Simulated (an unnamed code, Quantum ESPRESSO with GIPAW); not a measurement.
# 19F and 47Ti NMR of K2TiF6, calculated

What would the 19F NMR spectrum of K2TiF6 look like, and which site gives which line?

Method: DFT, PBEsol, plane-wave PAW (pslibrary 1.0.0 recipes), scalar-relativistic, GIPAW; a patched development version of the program, in Quantum ESPRESSO with GIPAW 8.0dev (patched build).

## (1) The structure

It takes space group P-3m1 (No. 164, trigonal). Conventional cell: a = 5.715 Å, b = 5.715 Å, c = 4.656 Å, α = 90.00°, β = 90.00°, γ = 120.00°. Ti has 6 F at 1.88 Å nearest. Nearest to K lie 12 F at 2.81 to 3.01 Å. F has 1 Ti at 1.88 Å and 4 K at 2.81 to 3.01 Å nearest. Farther neighbours and most contacts between anions are not listed.

Structure file:

```cif
data_structure
_symmetry_space_group_name_H-M 'P-3m1'
_symmetry_Int_Tables_number 164
_cell_length_a 5.7150
_cell_length_b 5.7150
_cell_length_c 4.6560
_cell_angle_alpha 90.000
_cell_angle_beta 90.000
_cell_angle_gamma 120.000
_cell_volume 131.70
loop_
_atom_site_label
_atom_site_type_symbol
_atom_site_symmetry_multiplicity
_atom_site_Wyckoff_symbol
_atom_site_fract_x
_atom_site_fract_y
_atom_site_fract_z
_atom_site_occupancy
Ti1 Ti 1 a 0.00000 0.00000 0.00000 1
K1 K 2 d 0.66667 0.33333 0.30175 1
F1 F 6 i 0.84271 0.68542 0.77498 1
```

The cell is an entry of the Crystallography Open Database; it need not be the form that is stable at ambient conditions.

This structure had its atoms relaxed beforehand (DFT, PBEsol, plane-wave PAW (pslibrary 1.0.0 recipes), Quantum ESPRESSO with GIPAW), starting from the database entry, since shieldings follow bond lengths closely.

## (2) Self-consistent run

The shielding is a linear response of the occupied states, which this run provides. It is converged far beyond what an energy needs, since the response uses the wavefunctions themselves. No empty states are asked for: the response is solved without them. The mesh has a spacing of 0.34 Å⁻¹ at most. The PAW files were made with ld1.x from the pslibrary 1.0.0 recipes, with GIPAW reconstruction switched on (the recipe of F slightly mended, as the packaged one fails to give a sound file).

The input, scf.in:

```
&control
  calculation = 'scf'
  prefix = 'x'
  outdir = './tmp/'
  pseudo_dir = './'
/
&system
  ibrav = 0
  nat = 9
  ntyp = 3
  ecutwfc = 60
  ecutrho = 580
  nbnd = 36
/
&electrons
  conv_thr = 1.0d-10
  mixing_beta = 0.7
  electron_maxstep = 100
/
ATOMIC_SPECIES
  Ti 47.867 Ti.pbesol-spn-kjpaw_psl.1.0.0-gipaw.UPF
  K 39.098 K.pbesol-spn-kjpaw_psl.1.0.0-gipaw.UPF
  F 18.998 F.pbesol-n-kjpaw_psl.1.0.0-gipaw.UPF
CELL_PARAMETERS angstrom
  5.71500000 0.00000000 0.00000000
  -2.85750000 4.94933518 0.00000000
  0.00000000 0.00000000 4.65600000
ATOMIC_POSITIONS crystal
  Ti -0.00000000 0.00000000 0.00000000
  K 0.66666667 0.33333333 0.30175497
  K 0.33333333 0.66666667 0.69824503
  F 0.84271198 0.68542396 0.77498353
  F 0.31457604 0.15728802 0.77498353
  F 0.84271198 0.15728802 0.77498353
  F 0.68542396 0.84271198 0.22501647
  F 0.15728802 0.31457604 0.22501647
  F 0.15728802 0.84271198 0.22501647
K_POINTS automatic
  4 4 4 0 0 0
```

Command:

```console
$ mpirun -np 4 pw.x -nk 4 -in scf.in > scf.out
```

The program printed:

```text
using ibrav=0 with symmetry is DISCOURAGED, use correct ibrav instead

     bravais-lattice index     =            0
     lattice parameter (alat)  =      10.7998  a.u.
     unit-cell volume          =     888.7358 (a.u.)^3
     number of atoms/cell      =            9
     number of atomic types    =            3
     number of electrons       =        72.00
     number of Kohn-Sham states=           36
     kinetic-energy cutoff     =      60.0000  Ry
     charge density cutoff     =     580.0000  Ry
     scf convergence threshold =      1.0E-10
     mixing beta               =       0.7000
     number of iterations used =            8  plain     mixing
     Exchange-correlation= SLA-PW-PSX-PSC
                           (   1   4  10   8   0   0   0)
[...]
Ti               12.00    47.86700     Ti( 1.00)
     K                 9.00    39.09800     K ( 1.00)
     F                 7.00    18.99800     F ( 1.00)

     12 Sym. Ops., with inversion, found
[...]
number of k points=    13
[...]
Dense  grid:   209869 G-vectors     FFT dimensions: (  90,  90,  72)

     Smooth grid:    55795 G-vectors     FFT dimensions: (  54,  54,  45)

     Check: negative core charge=   -0.000002

     Initial potential from superposition of free atoms

     starting charge      71.9615, renormalised to      72.0000
     Starting wfcs are   50 randomized atomic wfcs

     Self-consistent Calculation

     iteration #  1     ecut=    60.00 Ry     beta= 0.70
     Davidson diagonalization with overlap
     ethr =  1.00E-02,  avg # of iterations =  1.0

     total energy              =    -757.51242158 Ry
     estimated scf accuracy    <       1.50087221 Ry

     iteration #  2     ecut=    60.00 Ry     beta= 0.70
     Davidson diagonalization with overlap
     ethr =  2.08E-03,  avg # of iterations =  8.2

     total energy              =    -754.82125229 Ry
     estimated scf accuracy    <      21.11969054 Ry

     iteration #  3     ecut=    60.00 Ry     beta= 0.70
     Davidson diagonalization with overlap
     ethr =  2.08E-03,  avg # of iterations =  6.0

     total energy              =    -758.16773824 Ry
     estimated scf accuracy    <       0.28393416 Ry

[...]
total energy              =    -758.33566316 Ry
[...]
iteration # 17     ecut=    60.00 Ry     beta= 0.70
     Davidson diagonalization with overlap
     ethr =  4.27E-12,  avg # of iterations =  2.3

     total energy              =    -758.33566316 Ry
     estimated scf accuracy    <          2.0E-09 Ry

     iteration # 18     ecut=    60.00 Ry     beta= 0.70
     Davidson diagonalization with overlap
     ethr =  2.78E-12,  avg # of iterations =  3.9

     End of self-consistent calculation
     [one-electron energies left out]

!    total energy              =    -758.33566316 Ry
     total all-electron energy =     -5307.411372 Ry
     estimated scf accuracy    <          7.7E-11 Ry

     The total energy is the sum of the following terms:
     one-electron contribution =    -264.99736409 Ry
     hartree contribution      =     169.02951993 Ry
     xc contribution           =     -97.36829740 Ry
     ewald contribution        =    -329.29586448 Ry
     one-center paw contrib.   =    -235.70365712 Ry

     convergence has been achieved in  18 iterations
[...]
JOB DONE.
```

It converged in 18 cycles to an estimated accuracy of 8e-11 Ry, on 13 irreducible k-points.

## (3) Shieldings

A uniform field breaks periodicity, so gipaw.x applies it as a wave of small q and takes the limit. It solves for the first-order states, builds the induced current and gets the field at each nucleus by Biot–Savart; the PAW spheres add what the smooth waves miss near the nuclei. pawproj makes the reconstruction use the PAW data sets' own projectors.

The input, nmr.in:

```
&inputgipaw
  job = 'nmr'
  prefix = 'x'
  tmp_dir = './tmp/'
  restart_mode = 'from_scratch'
  verbosity = 'low'
  q_gipaw = 0.01
  spline_ps = .true.
  conv_threshold = 1.0d-11
  use_nmr_macroscopic_shape = .false.
  pawproj(1) = .true.
  pawproj(2) = .true.
  pawproj(3) = .true.
/
```

Command:

```console
$ mpirun -np 4 gipaw.x -in nmr.in > nmr.out
```

The program printed:

```text
[banner, memory and clock lines left out]
[a note of our patched build left out]

     Parallelizing q-star over 1 images

     IMPORTANT: XC functional enforced from input :
     Exchange-correlation= PBESOL
                           (   1   4  10   8   0   0   0)
     Any further DFT definition will be discarded
     Please, verify this is what you really want

     Check: negative core charge=   -0.000002
[...]
projs nearly linearly dependent: l=0  n1,n2= 1, 2  s=  0.99583929
[...]
WARNING: some symmetry operations do not permute x, y and z, so the susceptibility and the shape term are
     wrong: all shieldings move alike (in wurtzite BN nosym gave 13 and 6 ppm more at 3 and 6 points an axis).
     Run pw.x with nosym, and raise the mesh until the susceptibility stays

     alpha_pv=    109.8220 eV

     spline_ps is .false., expect some extrapolation errors

     q-space interpolation up to    72.00 Rydberg

     GIPAW job: nmr
     NMR macroscopic correction: no
[...]
Computing the magnetic susceptibility     isolve=0    ethr=  0.1000E-10
     Starting from scratch
     k-point #    1 of    13      pool #  1
[...]
End of magnetic susceptibility calculation

     f-sum rule (1st term):
           -64.5876          0.0000          0.0000
             0.0000        -64.5876          0.0000
             0.0000          0.0000        -64.5987

     f-sum rule (2nd term):
            -3.2207          0.0000          0.0000
            -0.0000         -3.2207          0.0000
            -0.0000         -0.0000         -3.2096

     f-sum rule (should be   -67.7948):
           -67.8083          0.0000          0.0000
             0.0000        -67.8083          0.0000
            -0.0000         -0.0000        -67.8084

[... susceptibilities left out ...]
     Contributions to the NMR chemical shifts: -------------------------------

     Macroscopic shape contribution in ppm:                    0.00
             0.0000          0.0000          0.0000
             0.0000          0.0000          0.0000
             0.0000          0.0000          0.0000

     Core contribution in ppm:

     Atom  1  Ti  pos: (  0.000000  0.000000  0.000000)  core sigma:        1408.31
     Atom  2  K   pos: (  0.500000  0.288675  0.245839)  core sigma:        1192.38
     Atom  3  K   pos: ( -0.000000  0.577350  0.568859)  core sigma:        1192.38
     Atom  4  F   pos: (  0.500000  0.593595  0.631378)  core sigma:         305.83
     Atom  5  F   pos: (  0.235932  0.136215  0.631378)  core sigma:         305.83
     Atom  6  F   pos: (  0.764068  0.136215  0.631378)  core sigma:         305.83
     Atom  7  F   pos: (  0.264068  0.729810  0.183321)  core sigma:         305.83
     Atom  8  F   pos: (  0.000000  0.272431  0.183321)  core sigma:         305.83
     Atom  9  F   pos: ( -0.264068  0.729810  0.183321)  core sigma:         305.83

     Bare contribution in ppm:

     Atom  1  Ti  pos: (  0.000000  0.000000  0.000000)  bare sigma:        -176.87
[...]
Atom  2  K   pos: (  0.500000  0.288675  0.245839)  bare sigma:         126.43
[...]
Atom  3  K   pos: ( -0.000000  0.577350  0.568859)  bare sigma:         126.43
[...]
Atom  4  F   pos: (  0.500000  0.593595  0.631378)  bare sigma:          36.09
[...]
Atom  5  F   pos: (  0.235932  0.136215  0.631378)  bare sigma:          36.09
[...]
Atom  6  F   pos: (  0.764068  0.136215  0.631378)  bare sigma:          36.09
[...]
Atom  7  F   pos: (  0.264068  0.729810  0.183321)  bare sigma:          36.09
[...]
Atom  8  F   pos: (  0.000000  0.272431  0.183321)  bare sigma:          36.09
[...]
Atom  9  F   pos: ( -0.264068  0.729810  0.183321)  bare sigma:          36.09
[...]
Diamagnetic contribution in ppm:

     Atom  1  Ti  pos: (  0.000000  0.000000  0.000000)  dia sigma:          13.74
[...]
Atom  2  K   pos: (  0.500000  0.288675  0.245839)  dia sigma:          -3.50
[...]
Atom  3  K   pos: ( -0.000000  0.577350  0.568859)  dia sigma:          -3.50
[...]
Atom  4  F   pos: (  0.500000  0.593595  0.631378)  dia sigma:          42.97
[...]
Atom  5  F   pos: (  0.235932  0.136215  0.631378)  dia sigma:          42.97
[...]
Atom  6  F   pos: (  0.764068  0.136215  0.631378)  dia sigma:          42.97
[...]
Atom  7  F   pos: (  0.264068  0.729810  0.183321)  dia sigma:          42.97
[...]
Atom  8  F   pos: (  0.000000  0.272431  0.183321)  dia sigma:          42.97
[...]
Atom  9  F   pos: ( -0.264068  0.729810  0.183321)  dia sigma:          42.97
[...]
Paramagnetic contribution in ppm:

     Atom  1  Ti  pos: (  0.000000  0.000000  0.000000)  para sigma:        -490.10
[...]
Atom  2  K   pos: (  0.500000  0.288675  0.245839)  para sigma:        -192.68
[...]
Atom  3  K   pos: ( -0.000000  0.577350  0.568859)  para sigma:        -192.68
[...]
Atom  4  F   pos: (  0.500000  0.593595  0.631378)  para sigma:         -32.56
[...]
Atom  5  F   pos: (  0.235932  0.136215  0.631378)  para sigma:         -32.56
[...]
Atom  6  F   pos: (  0.764068  0.136215  0.631378)  para sigma:         -32.56
[...]
Atom  7  F   pos: (  0.264068  0.729810  0.183321)  para sigma:         -32.56
[...]
Atom  8  F   pos: (  0.000000  0.272431  0.183321)  para sigma:         -32.56
[...]
Atom  9  F   pos: ( -0.264068  0.729810  0.183321)  para sigma:         -32.56
[...]
Paramagnetic US occ-occ contribution in ppm:

     Atom  1  Ti  pos: (  0.000000  0.000000  0.000000)  para_oo sigma:         -11.05
[...]
Atom  2  K   pos: (  0.500000  0.288675  0.245839)  para_oo sigma:          -0.90
[...]
Atom  3  K   pos: ( -0.000000  0.577350  0.568859)  para_oo sigma:          -0.90
[...]
Atom  4  F   pos: (  0.500000  0.593595  0.631378)  para_oo sigma:           2.15
[...]
Atom  5  F   pos: (  0.235932  0.136215  0.631378)  para_oo sigma:           2.15
[...]
Atom  6  F   pos: (  0.764068  0.136215  0.631378)  para_oo sigma:           2.15
[...]
Atom  7  F   pos: (  0.264068  0.729810  0.183321)  para_oo sigma:           2.15
[...]
Atom  8  F   pos: (  0.000000  0.272431  0.183321)  para_oo sigma:           2.15
[...]
Atom  9  F   pos: ( -0.264068  0.729810  0.183321)  para_oo sigma:           2.15
[...]
Paramagnetic US L_R Q_R contribution in ppm:

     Atom  1  Ti  pos: (  0.000000  0.000000  0.000000)  para_lq sigma:        -798.15
[...]
Atom  2  K   pos: (  0.500000  0.288675  0.245839)  para_lq sigma:         104.25
[...]
Atom  3  K   pos: ( -0.000000  0.577350  0.568859)  para_lq sigma:         104.25
[...]
Atom  4  F   pos: (  0.500000  0.593595  0.631378)  para_lq sigma:        -345.55
[...]
Atom  5  F   pos: (  0.235932  0.136215  0.631378)  para_lq sigma:        -345.55
[...]
Atom  6  F   pos: (  0.764068  0.136215  0.631378)  para_lq sigma:        -345.55
[...]
Atom  7  F   pos: (  0.264068  0.729810  0.183321)  para_lq sigma:        -345.55
[...]
Atom  8  F   pos: (  0.000000  0.272431  0.183321)  para_lq sigma:        -345.55
[...]
Atom  9  F   pos: ( -0.264068  0.729810  0.183321)  para_lq sigma:        -345.55
[...]
Total NMR chemical shifts in ppm: ---------------------------------------
     (adopting the Simpson convention for anisotropy and asymmetry)-----------

     Atom  1  Ti  pos: (  0.000000  0.000000  0.000000)  Total sigma:         -54.11
           -46.6714          0.0000         -0.0000
             0.0000        -46.6714          0.0000
             0.0000          0.0000        -68.9990

     Ti      1    anisotropy:    -22.33    eta:    0.0000
[...]
Atom  2  K   pos: (  0.500000  0.288675  0.245839)  Total sigma:        1225.98
          1226.2741          0.0000          0.0000
             0.0000       1226.2741         -0.0000
             0.0000         -0.0000       1225.3972

     K       2    anisotropy:     -0.88    eta:    0.0000
[...]
Atom  3  K   pos: ( -0.000000  0.577350  0.568859)  Total sigma:        1225.98
[... its tensor is left out ...]
     Atom  4  F   pos: (  0.500000  0.593595  0.631378)  Total sigma:           8.93
          -131.6705          0.0000          0.0000
             0.0000        144.9166        180.0841
            -0.0000        186.1052         13.5319

     F       4    anisotropy:    397.23    eta:    0.0618
[...]
Atom  5  F   pos: (  0.235932  0.136215  0.631378)  Total sigma:           8.93
[... its tensor is left out ...]
     Atom  6  F   pos: (  0.764068  0.136215  0.631378)  Total sigma:           8.93
[... its tensor is left out ...]
     Atom  7  F   pos: (  0.264068  0.729810  0.183321)  Total sigma:           8.93
[... its tensor is left out ...]
     Atom  8  F   pos: (  0.000000  0.272431  0.183321)  Total sigma:           8.93
[... its tensor is left out ...]
     Atom  9  F   pos: ( -0.264068  0.729810  0.183321)  Total sigma:           8.93
[... its tensor is left out ...]
```

The f-sum rule is met to 0.014 of 67.8 (0.02 %). Converged shieldings require that this miss be small, but a small miss does not prove them. gipaw.x warns that with these symmetry operations the susceptibility and the shape term are unreliable; the other terms are not touched.

From the symmetric part of each tensor, with principal values σ11 ≤ σ22 ≤ σ33: σ_iso is their mean, the span is σ33 − σ11 and the skew 3(σ_iso − σ22)/span. (gipaw.x prints an anisotropy in another convention.)

| site | atom no. | atoms in cell | σ_iso (ppm) | span (ppm) | skew |
| --- | --- | --- | --- | --- | --- |
| Ti | 1 | 1 | -54 | 22 | -1.00 |
| K | 2 | 2 | 1226.0 | 0.9 | -1.00 |
| F | 4 | 6 | 8.9 | 405.4 | 0.92 |

The macroscopic shape term is switched off. For a spherical sample the valence susceptibility of this run would add about 6 ppm to every site, a rough estimate, since the susceptibility converges slowly and lacks part of the PAW terms, above all in hexagonal and trigonal cells. Differences within the crystal don't depend on it, but shieldings of different compounds can't be compared to better than a few ppm without it.

An axis of order three or more runs through Ti and K, so two principal values coincide and the skew is ±1. In this run the largest span is that of F (site symmetry m), with principal values -131.7, -115.3 and 273.7 ppm. On F the most shielded direction lies along its short bond to Ti: a field along the bond can't mix the bonding orbital with those across it, so the paramagnetic term is smallest there.

## (4) Quadrupolar couplings

47Ti and 39K have a quadrupole moment, which couples to the field gradient and broadens the lines. The gradient is a property of the ground-state density and needs no response; it is taken from a second code that counts the whole PAW charge. C_Q = eQV_zz/h, with Q = 0.302 barn for 47Ti, 0.0603 barn for 39K.

This step: DFT, PBEsol, plane-wave PAW, default files (PAW set soft_2), scalar-relativistic, field gradients (unnamed code), on the same atoms.

The input, input.yaml:

```yaml
crystal:
  lattice:
    - [5.715, 0.0, 0.0]
    - [-2.8575, 4.9493351826, 0.0]
    - [0.0, 0.0, 4.656]
  atoms:
    - { symbol: Ti, position: [0.0, 0.0, 0.0] }
    - { symbol: K, position: [0.66666667, 0.33333333, 0.3017549714] }
    - { symbol: K, position: [0.33333333, 0.66666667, 0.6982450286] }
    - { symbol: F, position: [0.8427119775, 0.6854239551, 0.7749835325] }
    - { symbol: F, position: [0.3145760449, 0.1572880225, 0.7749835325] }
    - { symbol: F, position: [0.8427119775, 0.1572880225, 0.7749835325] }
    - { symbol: F, position: [0.6854239551, 0.8427119775, 0.2250164675] }
    - { symbol: F, position: [0.1572880225, 0.3145760449, 0.2250164675] }
    - { symbol: F, position: [0.1572880225, 0.8427119775, 0.2250164675] }
kpoints:
  mp_grid: { grid: [4, 4, 4] }
scf:
  occupations: { method: fixed }
hamiltonian:
  xc: pbesol
  pseudopotentials: { kind: paw, frozen_core: stored }
output:
  forces: false
  stress: false
  efg: { quadrupole_moments_barn: { Ti: 0.302, K: 0.0603 } }
```

Command:

```console
$ dft run input.yaml --threads 4 --pin off --max-ram 8192MiB --backend cpu --events-out ev --progress --plain --runs-dir out
```

The program printed:

```text
[... set-up, SCF cycles and energies left out ...]
--- PAW observables at the nuclei: V_zz in 10²¹ V/m², potentials from the cell's mean, atoms counted from 1 ---
  atom   1  Ti V_zz =    +1.226250   η = 0.0000   by run symmetry: allowed   C_q = +8.9545 MHz
  atom   2  K  V_zz =    -0.084015   η = 0.0000   by run symmetry: allowed   C_q = -0.1225 MHz
  atom   3  K  V_zz =    -0.084015   η = 0.0000   by run symmetry: allowed   C_q = -0.1225 MHz
  atom   4  F  V_zz =    +4.209132   η = 0.2818   by run symmetry: allowed
  atom   5  F  V_zz =    +4.209132   η = 0.2818   by run symmetry: allowed
  atom   6  F  V_zz =    +4.209132   η = 0.2818   by run symmetry: allowed
  atom   7  F  V_zz =    +4.209132   η = 0.2818   by run symmetry: allowed
  atom   8  F  V_zz =    +4.209132   η = 0.2818   by run symmetry: allowed
  atom   9  F  V_zz =    +4.209132   η = 0.2818   by run symmetry: allowed
[the lines on potentials at the nuclei are left out]
```

Run time: 2.6 s. Hardware: 4 threads; peak memory 0.48 GiB; 3.4 s of CPU time.

Among nuclei of half-integer spin the second-order effect is largest for 47Ti on Ti (spin 5/2, C_Q 8.95 MHz): at 9.4 T it moves the centre of gravity of the MAS line by -942 ppm from δ_iso, and by a quarter of that at twice the field, by δ_Q = −(3/40)(C_Q/ν0)²(1 + η²/3)[I(I+1) − 3/4]/[I²(2I−1)²] × 10⁶ ppm with ν0 = 22.6 MHz.

(Continued in part 2 of 2.)

[Banner, clock, file and message-heading lines were taken out of the pw.x and gipaw.x logs.]

[Logs are printed without paths, hosts, clocks, repeated set-up lines and the standing remarks that a program may print on its own settings, such as how far it seeks lower states.]

[Hosts, paths, dates, database ids (printed as entryN), source tags and the programs' standing remarks are cut or masked in the printed files.]

[Where no reference line passes its bar on scatter, no shift is given, so a measured shift of this compound may stand uncompared.]
